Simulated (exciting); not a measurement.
# Core excitons at the N K edge of GaN

Wanted: the near-edge spectrum and the bound core excitons at the N K edge of GaN.

Calculated with exciting sodium; X-ray absorption, core-level Bethe-Salpeter equation, exchange and statically screened direct term, Tamm-Dancoff, all-electron LAPW+lo LDA.

**1. The structure**

Symmetry: F-43m, No. 216, cubic system. The conventional cell has a = 4.507 Å, b = 4.507 Å, c = 4.507 Å, α = 90.00°, β = 90.00°, γ = 90.00°. Nearest to Ga lie 4 N at 1.95 Å. N has 4 Ga at 1.95 Å nearest. Farther neighbours and most contacts between anions are not listed.

As a file:

```cif
data_structure
_symmetry_space_group_name_H-M 'P 1'
_symmetry_Int_Tables_number 1
_cell_length_a 3.1869
_cell_length_b 3.1869
_cell_length_c 3.1869
_cell_angle_alpha 60.000
_cell_angle_beta 60.000
_cell_angle_gamma 60.000
_cell_volume 22.89
loop_
_atom_site_label
_atom_site_type_symbol
_atom_site_fract_x
_atom_site_fract_y
_atom_site_fract_z
_atom_site_occupancy
Ga1 Ga 0.00000 0.00000 0.00000 1
N2 N 0.25000 0.25000 0.25000 1
```

Differences between curves are given as r.m.s. difference over r.m.s. height.

**2. Ground state**

The species files are the program's own, with muffin-tin radii set in the input.

Input file input.xml:

```
<input>
  <title>GaN</title>
  <structure speciespath="." autormt="false" epslat="1.0e-5">
    <crystal>
      <basevect>0.0000000000 4.2584989691 4.2584989691</basevect>
      <basevect>4.2584989691 0.0000000000 4.2584989691</basevect>
      <basevect>4.2584989691 4.2584989691 0.0000000000</basevect>
    </crystal>
    <species speciesfile="Ga.xml" rmt="2.074">
      <atom coord="0.0000000000 0.0000000000 0.0000000000"/>
    </species>
    <species speciesfile="N.xml" rmt="1.504">
      <atom coord="0.2500000000 0.2500000000 0.2500000000"/>
    </species>
  </structure>
  <groundstate do="fromscratch" xctype="LDA_PW" ngridk="6 6 6" rgkmax="7" gmaxvr="14" nempty="8" swidth="0.001" maxscl="100" epsengy="1e-5"/>
</input>
```

Run with:

```console
$ OMP_NUM_THREADS=1 mpirun -n 2 exciting
```

Numbers of over 12 decimals in the logs are rounded to 6 here.

The log of the run:

```text
EXCITING SODIUM started
********************************************************************************
* Ground-state run starting from atomic densities                              *
********************************************************************************
+ Starting initialization                                                      +
[... lattice and species ...]
 Spin treatment                             :    spin-unpolarised
 Number of Bravais lattice symmetries       :      48
[...]
valence-band maximum at    1      0.0000  0.0000  0.0000
     conduction-band minimum at    1      0.0000  0.0000  0.0000
+ Self-consistent loop stopped                                                 +
 STATE.OUT is written
********************************************************************************
* Groundstate module stopped                                                   *
********************************************************************************
 Total time spent (seconds)                 :        13.00
| EXCITING SODIUM stopped                                                      =
[key lines of the parts left out:]
Total energy                               :     -1995.76916597
Fermi energy                               :         0.24862480
```

Run time: 15 s. Hardware: 2 MPI ranks of Arm Neoverse V2, shared host.

The mesh shows a gap of 1.73 eV. Core levels (Dirac, from the valence top):

```csv
atom,level,energy (eV)
Ga,2s1/2,-1253.2
Ga,2p1/2,-1110.0
Ga,2p3/2,-1082.4
Ga,3s1/2,-141.2
Ga,3p1/2,-94.9
Ga,3p3/2,-91.3
N,1s1/2,-371.9
```

**3. A richer basis for the empty states**

Each species file gets more local orbitals, built from u and its energy derivative at 0.15 Ha and u at 0.9 Ha.

input.xml is that of step 2.

Input file SPECIES.xml, added lines:

```
<lo l="L">  <!-- L = 0, 1, 2 -->
  <wf matchingOrder="0" trialEnergy="0.1500" searchE="false"/>
  <wf matchingOrder="1" trialEnergy="0.1500" searchE="false"/>
  <wf matchingOrder="0" trialEnergy="0.9000" searchE="false"/>
</lo>
```

Run with:

```console
$ OMP_NUM_THREADS=1 mpirun -n 2 exciting
```

The log of the run:

```text
EXCITING SODIUM started
********************************************************************************
* Ground-state run starting from atomic densities                              *
********************************************************************************
+ Starting initialization                                                      +
[... lattice and species ...]
 Spin treatment                             :    spin-unpolarised
 Number of Bravais lattice symmetries       :      48
[...]
valence-band maximum at    1      0.0000  0.0000  0.0000
     conduction-band minimum at    1      0.0000  0.0000  0.0000
+ Self-consistent loop stopped                                                 +
 STATE.OUT is written
********************************************************************************
* Groundstate module stopped                                                   *
********************************************************************************
 Total time spent (seconds)                 :        13.90
| EXCITING SODIUM stopped                                                      =
[key lines of the parts left out:]
Total energy                               :     -1995.76946488
Fermi energy                               :         0.24893614
```

Run time: 15 s. Hardware: 2 MPI ranks.

Against the first ground state the total energy moves by -4 meV an atom and the gap by 0.00 eV.

**4. Screening, kernels and BSE for N atom 2**

The absorber has 4 Ga at 1.95 Å (tetrahedral, site symmetry -43m).

input.xml: that of step 3 with these lines changed.

```diff
@@ -15,3 +15,20 @@
   </structure>
-  <groundstate do="fromscratch" xctype="LDA_PW" ngridk="6 6 6" rgkmax="7" gmaxvr="14" nempty="8" swidth="0.001" maxscl="100" epsengy="1e-5"/>
+  <groundstate do="skip" xctype="LDA_PW" ngridk="6 6 6" rgkmax="7" gmaxvr="14" nempty="8" swidth="0.001" maxscl="100" epsengy="1e-5"/>
+  <xs xstype="BSE" ngridk="6 6 6" ngridq="6 6 6" vkloff="0.097 0.273 0.493" rgkmax="7" nempty="15" gqmax="3" lmaxapwwf="5" lmaxemat="2" broad="0.01654" tevout="true">
+    <energywindow intv="13.286 14.903" points="439"/>
+    <screening screentype="full" nempty="30"/>
+    <BSE xas="true" xasspecies="2" xasatom="1" xasedge="K" bsetype="singlet" nstlxas="1 11"/>
+    <qpointset>
+      <qpoint>0 0 0</qpoint>
+    </qpointset>
+    <plan>
+      <doonly task="xsgeneigvec"/>
+      <doonly task="writepmatxs"/>
+      <doonly task="scrgeneigvec"/>
+      <doonly task="scrwritepmat"/>
+      <doonly task="screen"/>
+      <doonly task="scrcoulint"/>
+      <doonly task="exccoulint"/>
+    </plan>
+  </xs>
 </input>
```

Input file input.xml for the last start (plan only):

```
  <plan>
    <doonly task="bse"/>
  </plan>
```

Run with:

```console
$ OMP_NUM_THREADS=1 mpirun -n 2 exciting
$ OMP_NUM_THREADS=2 exciting
```

The log of the run:

```text
| EXCITING SODIUM started for task xsgeneigvec ( 301)                          =
One-shot GS runs for BSE calculations
One-shot GS runs for k+qmt/2 grids
Info(xsgeneigvec): Generating eigenvectors for Q-point      1
Info(xsgeneigvec): Generation of eigenvectors finished
| EXCITING SODIUM started for task writepmatxs ( 320)                          =
Info(writepmatxs): Momentum matrix elements finished
| EXCITING SODIUM started for task scrgeneigvec ( 401)                         =
One-shot GS runs for BSE calculations
One-shot GS runs for k+qmt/2 grids
[...]
Info(setup_bse_block): Setting up RR part of hamiltonian
Info(setup_bse_block): Singlet spin state
Info(bse): Diagonalizing RR Hamiltonian (TDA)
Info(bse): Invoking Lapack routine ZHEEVR
      4752 eigen solutions found in the interval:
         i1=       1 i2=    4752
Info(bse): Writing excition energies and oscillator strengths to text file.
Info(makespectrum_dist): Making spectrum using formula for coupling with time reversed AR basis.
Info(makespectrum_dist): Using formalism for vanishing momentum transfer.
Info(writederived): Writing quantities derived from the macroscopic dielectric function.
Info(bselauncher): Spectrum finished for iqmt=  1
Info(bselauncher): All done for BSE type singlet
```

Wall time 19 min (2 MPI ranks).

Wall time by task: xsgeneigvec 7.3 s, writepmatxs 10 s, scrgeneigvec 7 s, scrwritepmat 2.2 s, screen 3.4 min, scrcoulint 10 min, exccoulint 4.2 min, bse 74 s.

The N K spectrum of N atom 2 (energy from the Kohn–Sham onset, core level to the lowest empty state found on the meshes used, 373.54 eV; the ground-state mesh sets it, and the shifted mesh has its lowest transition 0.54 eV above it; Im ε scaled to the maximum of the singlet run; cut below the end of the band set):

```csv
E (eV),Im ε
-2.5,0.02
-2.0,0.03
-1.5,0.04
-1.0,0.05
-0.5,0.07
0.0,0.12
0.5,0.22
1.0,0.42
1.5,0.76
2.0,1.00
2.5,0.91
3.0,0.81
3.5,0.76
4.0,0.73
4.5,0.72
5.0,0.56
5.5,0.38
6.0,0.31
6.5,0.31
7.0,0.48
7.5,0.48
8.0,0.35
8.5,0.30
9.0,0.27
9.5,0.24
10.0,0.20
10.5,0.16
11.0,0.15
11.5,0.14
12.0,0.12
12.5,0.10
13.0,0.09
13.5,0.08
14.0,0.06
14.5,0.05
15.0,0.06
15.5,0.08
16.0,0.10
16.5,0.12
17.0,0.12
17.5,0.10
18.0,0.09
18.5,0.10
```

Maxima (height): 2.0 eV (1.00) and 7.2 eV (0.52).

The Hamiltonian has 4752 rows. The lowest groups of eigenvalues and the brightest ones, on the scale above (the program counts from the shifted mesh's onset, 0.54 eV higher). Core spinors bring spin-forbidden partners, so dark means forbidden by spin or by symmetry, and the shifted mesh splits states that symmetry would keep together:

```csv
energy (eV),states within 10 meV,relative strength
0.106,2,0.039
0.537,2,0.10
0.777,2,0.16
0.931,2,0.19
1.091,2,0.20
1.243,2,0.18
1.343,1,0.41
1.624,3,1.00
1.902,2,0.33
1.934,1,0.49
2.019,1,0.58
4.703,2,0.42
7.091,2,0.91
```

**5. Independent particles**

input.xml: that of step 4 with these lines changed.

```diff
@@ -19,3 +19,3 @@
     <screening screentype="full" nempty="30"/>
-    <BSE xas="true" xasspecies="2" xasatom="1" xasedge="K" bsetype="singlet" nstlxas="1 11"/>
+    <BSE xas="true" xasspecies="2" xasatom="1" xasedge="K" bsetype="IP" nstlxas="1 11"/>
     <qpointset>
@@ -24,9 +24,3 @@
     <plan>
-      <doonly task="xsgeneigvec"/>
-      <doonly task="writepmatxs"/>
-      <doonly task="scrgeneigvec"/>
-      <doonly task="scrwritepmat"/>
-      <doonly task="screen"/>
-      <doonly task="scrcoulint"/>
-      <doonly task="exccoulint"/>
+      <doonly task="bse"/>
     </plan>
```

Run with:

```console
$ OMP_NUM_THREADS=2 exciting
```

The log of the run:

```text
| EXCITING SODIUM started for task bse ( 445)                                  =
Info(bselauncher): Init time:    0.474733
Info(bselauncher): Setting up and diagonalizing BSE Hamiltonian.
Info(bselauncher): Using momentum transfer vectors from list :   1 to  1
Info(bselauncher): Distributing qmt-points over   1 processes.
Info(bselauncher): BSE type: IP
Info(bselauncher): Momentum transfer list index: iqmt=  1
Info(bselauncher): Momentum transfer: vqmtl=   0.000   0.000   0.000
Info(bse): Inspecting occupations...
Info(setranges_modxs): Number of non-reduced k-points:      216
[...]
highest unoccupied state:  20
  Opening gap with a scissor of:      0.000/H      0.000/eV
Info(select_transitions): Number of participating transitions:    4752
Info(bse): Selecting transitions...
Info(bse):bsegap (eV):   374.074950
Info(bse): IP requested, nothing much to do
Info(bse): Writing excition energies and oscillator strengths to text file.
Info(makespectrum_dist): Making spectrum using formula for coupling with time reversed AR basis.
Info(makespectrum_dist): Using formalism for vanishing momentum transfer.
Info(writederived): Writing quantities derived from the macroscopic dielectric function.
Info(bselauncher): Spectrum finished for iqmt=  1
Info(bselauncher): All done for BSE type IP
```

Wall time 1.5 s (2 threads).

Maxima (height): 5.8 eV (0.79), 8.3 eV (0.63), 9.7 eV (0.55) and 17.5 eV (0.15). Against the singlet run the r.m.s. difference is 75 %. Moving the earlier curve by +3.6 eV leaves 38 %. The highest maximum lies at 5.8 eV (0.79), against 2.0 eV (1.00).

**6. Exchange alone**

input.xml: that of step 5 with these lines changed.

```diff
@@ -19,3 +19,3 @@
     <screening screentype="full" nempty="30"/>
-    <BSE xas="true" xasspecies="2" xasatom="1" xasedge="K" bsetype="IP" nstlxas="1 11"/>
+    <BSE xas="true" xasspecies="2" xasatom="1" xasedge="K" bsetype="RPA" nstlxas="1 11"/>
     <qpointset>
```

Run with:

```console
$ OMP_NUM_THREADS=2 exciting
```

The log of the run:

```text
| EXCITING SODIUM started for task bse ( 445)                                  =
Info(bselauncher): Init time:    0.474463
Info(bselauncher): Setting up and diagonalizing BSE Hamiltonian.
Info(bselauncher): Using momentum transfer vectors from list :   1 to  1
Info(bselauncher): Distributing qmt-points over   1 processes.
Info(bselauncher): BSE type: RPA
Info(bselauncher): Momentum transfer list index: iqmt=  1
Info(bselauncher): Momentum transfer: vqmtl=   0.000   0.000   0.000
Info(bse): Inspecting occupations...
Info(setranges_modxs): Number of non-reduced k-points:      216
[...]
Info(setup_bse_block): Setting up RR part of hamiltonian
Info(setup_bse_block): Using RPA approximation
Info(bse): Diagonalizing RR Hamiltonian (TDA)
Info(bse): Invoking Lapack routine ZHEEVR
      4752 eigen solutions found in the interval:
         i1=       1 i2=    4752
Info(bse): Writing excition energies and oscillator strengths to text file.
Info(makespectrum_dist): Making spectrum using formula for coupling with time reversed AR basis.
Info(makespectrum_dist): Using formalism for vanishing momentum transfer.
Info(writederived): Writing quantities derived from the macroscopic dielectric function.
Info(bselauncher): Spectrum finished for iqmt=  1
Info(bselauncher): All done for BSE type RPA
```

Wall time 75 s (2 threads).

Maxima (height): 5.8 eV (0.76), 8.3 eV (0.62), 9.9 eV (0.57) and 17.5 eV (0.16). Against the independent-particle run the r.m.s. difference is 5 %. The highest maximum lies at 5.8 eV (0.76), against 5.8 eV (0.79).

**7. Direct term alone**

input.xml: that of step 6 with these lines changed.

```diff
@@ -19,3 +19,3 @@
     <screening screentype="full" nempty="30"/>
-    <BSE xas="true" xasspecies="2" xasatom="1" xasedge="K" bsetype="RPA" nstlxas="1 11"/>
+    <BSE xas="true" xasspecies="2" xasatom="1" xasedge="K" bsetype="triplet" nstlxas="1 11"/>
     <qpointset>
```

Run with:

```console
$ OMP_NUM_THREADS=2 exciting
```

The log of the run:

```text
| EXCITING SODIUM started for task bse ( 445)                                  =
Info(bselauncher): Init time:    0.474354
Info(bselauncher): Setting up and diagonalizing BSE Hamiltonian.
Info(bselauncher): Using momentum transfer vectors from list :   1 to  1
Info(bselauncher): Distributing qmt-points over   1 processes.
Info(bselauncher): BSE type: triplet
Info(bselauncher): Momentum transfer list index: iqmt=  1
Info(bselauncher): Momentum transfer: vqmtl=   0.000   0.000   0.000
Info(bse): Inspecting occupations...
[...]
Info(setup_bse_block): Setting up RR part of hamiltonian
Info(setup_bse_block): Triplet spin state
Info(bse): Diagonalizing RR Hamiltonian (TDA)
Info(bse): Invoking Lapack routine ZHEEVR
      4752 eigen solutions found in the interval:
         i1=       1 i2=    4752
Info(bse): Writing excition energies and oscillator strengths to text file.
Info(makespectrum_dist): Making spectrum using formula for coupling with time reversed AR basis.
Info(makespectrum_dist): Using formalism for vanishing momentum transfer.
Info(writederived): Writing quantities derived from the macroscopic dielectric function.
Info(bselauncher): Spectrum finished for iqmt=  1
Info(bselauncher): All done for BSE type triplet
```

Wall time 74 s (2 threads).

Maxima (height): 1.9 eV (1.09) and 7.2 eV (0.50). The spectrum differs from the singlet run by 8 % r.m.s. The highest maximum lies at 1.9 eV (1.09), against 2.0 eV (1.00).

**8. Coarser mesh**

Changed against the first singlet run: k mesh from 6×6×6 to 4×4×4.

input.xml: that of step 7 with these lines changed.

```diff
@@ -16,6 +16,6 @@
   <groundstate do="skip" xctype="LDA_PW" ngridk="6 6 6" rgkmax="7" gmaxvr="14" nempty="8" swidth="0.001" maxscl="100" epsengy="1e-5"/>
-  <xs xstype="BSE" ngridk="6 6 6" ngridq="6 6 6" vkloff="0.097 0.273 0.493" rgkmax="7" nempty="15" gqmax="3" lmaxapwwf="5" lmaxemat="2" broad="0.01654" tevout="true">
+  <xs xstype="BSE" ngridk="4 4 4" ngridq="4 4 4" vkloff="0.097 0.273 0.493" rgkmax="7" nempty="15" gqmax="3" lmaxapwwf="5" lmaxemat="2" broad="0.01654" tevout="true">
     <energywindow intv="13.286 14.903" points="439"/>
     <screening screentype="full" nempty="30"/>
-    <BSE xas="true" xasspecies="2" xasatom="1" xasedge="K" bsetype="triplet" nstlxas="1 11"/>
+    <BSE xas="true" xasspecies="2" xasatom="1" xasedge="K" bsetype="singlet" nstlxas="1 11"/>
     <qpointset>
@@ -24,3 +24,9 @@
     <plan>
-      <doonly task="bse"/>
+      <doonly task="xsgeneigvec"/>
+      <doonly task="writepmatxs"/>
+      <doonly task="scrgeneigvec"/>
+      <doonly task="scrwritepmat"/>
+      <doonly task="screen"/>
+      <doonly task="scrcoulint"/>
+      <doonly task="exccoulint"/>
     </plan>
```

Input file input.xml for the last start (plan only):

```
  <plan>
    <doonly task="bse"/>
  </plan>
```

Run with:

```console
$ OMP_NUM_THREADS=1 mpirun -n 2 exciting
$ OMP_NUM_THREADS=2 exciting
```

The log of the run:

```text
| EXCITING SODIUM started for task xsgeneigvec ( 301)                          =
One-shot GS runs for BSE calculations
One-shot GS runs for k+qmt/2 grids
Info(xsgeneigvec): Generating eigenvectors for Q-point      1
Info(xsgeneigvec): Generation of eigenvectors finished
| EXCITING SODIUM started for task writepmatxs ( 320)                          =
Info(writepmatxs): Momentum matrix elements finished
| EXCITING SODIUM started for task scrgeneigvec ( 401)                         =
One-shot GS runs for BSE calculations
One-shot GS runs for k+qmt/2 grids
[...]
Info(setup_bse_block): Setting up RR part of hamiltonian
Info(setup_bse_block): Singlet spin state
Info(bse): Diagonalizing RR Hamiltonian (TDA)
Info(bse): Invoking Lapack routine ZHEEVR
      1408 eigen solutions found in the interval:
         i1=       1 i2=    1408
Info(bse): Writing excition energies and oscillator strengths to text file.
Info(makespectrum_dist): Making spectrum using formula for coupling with time reversed AR basis.
Info(makespectrum_dist): Using formalism for vanishing momentum transfer.
Info(writederived): Writing quantities derived from the macroscopic dielectric function.
Info(bselauncher): Spectrum finished for iqmt=  1
Info(bselauncher): All done for BSE type singlet
```

Elapsed: 2.9 min, on 2 MPI ranks.

These settings are cheaper. The spectrum differs from the singlet run by 2 % r.m.s. The first bright state moves from 0.54 to 0.26 eV. The lowest bare transition of this run lies at 0.98 eV, against 0.54. A coarse mesh samples few band energies, and it inflates the long-range part of the attraction.

```csv
E (eV),first run,this run
-3.0,0.02,0.02
-2.0,0.03,0.03
-1.0,0.05,0.05
0.0,0.12,0.13
1.0,0.42,0.43
2.0,1.00,0.99
3.0,0.81,0.81
4.0,0.73,0.72
5.0,0.56,0.54
6.0,0.31,0.30
7.0,0.48,0.50
8.0,0.35,0.36
9.0,0.27,0.27
10.0,0.20,0.19
11.0,0.15,0.16
12.0,0.12,0.12
13.0,0.09,0.08
14.0,0.06,0.06
15.0,0.06,0.06
16.0,0.10,0.10
17.0,0.12,0.11
18.0,0.09,0.10
```

**9. The levels of theory side by side**

```csv
level,curve passes 0.15 (eV),highest maximum (eV),its height
IP,2.2,5.8,0.79
RPA,2.3,5.8,0.76
direct only,0.1,1.9,1.09
singlet,0.2,2.0,1.00
```

```csv
E (eV),IP,RPA,direct only,singlet
-2.0,0.01,0.01,0.03,0.03
-1.0,0.02,0.02,0.06,0.05
0.0,0.03,0.02,0.14,0.12
1.0,0.05,0.05,0.50,0.42
2.0,0.12,0.11,1.09,1.00
3.0,0.27,0.25,0.81,0.81
4.0,0.36,0.33,0.71,0.73
5.0,0.45,0.40,0.52,0.56
6.0,0.75,0.74,0.30,0.31
7.0,0.35,0.35,0.47,0.48
8.0,0.56,0.54,0.33,0.35
9.0,0.54,0.55,0.26,0.27
10.0,0.54,0.56,0.19,0.20
11.0,0.35,0.37,0.15,0.15
12.0,0.31,0.33,0.11,0.12
13.0,0.20,0.22,0.08,0.09
14.0,0.12,0.13,0.06,0.06
15.0,0.08,0.08,0.06,0.06
16.0,0.09,0.10,0.10,0.10
17.0,0.14,0.14,0.12,0.12
18.0,0.13,0.13,0.09,0.09
```

**10. Outcome**

* absorber and edge: N K, atom 2
* surroundings: 4 Ga at 1.95 Å (tetrahedral, site symmetry -43m)
* first bright state: 0.54 eV from the Kohn–Sham onset, on this mesh
* highest maximum: 2.0 eV
* cost of the BSE run: 19 min on 2 MPI ranks of Arm Neoverse V2, shared host; the last task ran on as many threads

In words: Is a core exciton bound? Undecided on this mesh: the first bright state (over 5 % of the brightest) lies at 0.54 eV from the Kohn–Sham onset and at 0.00 eV from the lowest bare transition of its own mesh; weaker or dark states reach down to 0.11 eV. Exchange alone changes the independent-particle spectrum by 5 % r.m.s. Leaving exchange out of the full kernel changes the spectrum by 8 % r.m.s. A mesh of 216 points doesn't converge binding energies. The kernel cutoff is low for a compact core orbital, so the effect of exchange is a lower bound. The zero comes from the unshifted 6×6×6 ground-state mesh; it is exact only where the band minimum lies on that mesh. The Kohn–Sham onset, 374 eV, is no photon energy: the scale needs a rigid shift. Bands and screening come from semilocal DFT, whose small gap overscreens. Vibrations and energy-dependent lifetimes are left out. The structure is a Materials Project entry, computed there, and may be a hypothetical form.

[Banner, clock and machine lines of the logs are left out without a mark of their own.]

[Logs are printed without paths, hosts, clocks, repeated set-up lines and the standing remarks that a program may print on its own settings, such as how far it seeks lower states.]

[Hosts, paths, dates, database ids (printed as entryN), source tags and the programs' standing remarks are cut or masked in the printed files.]
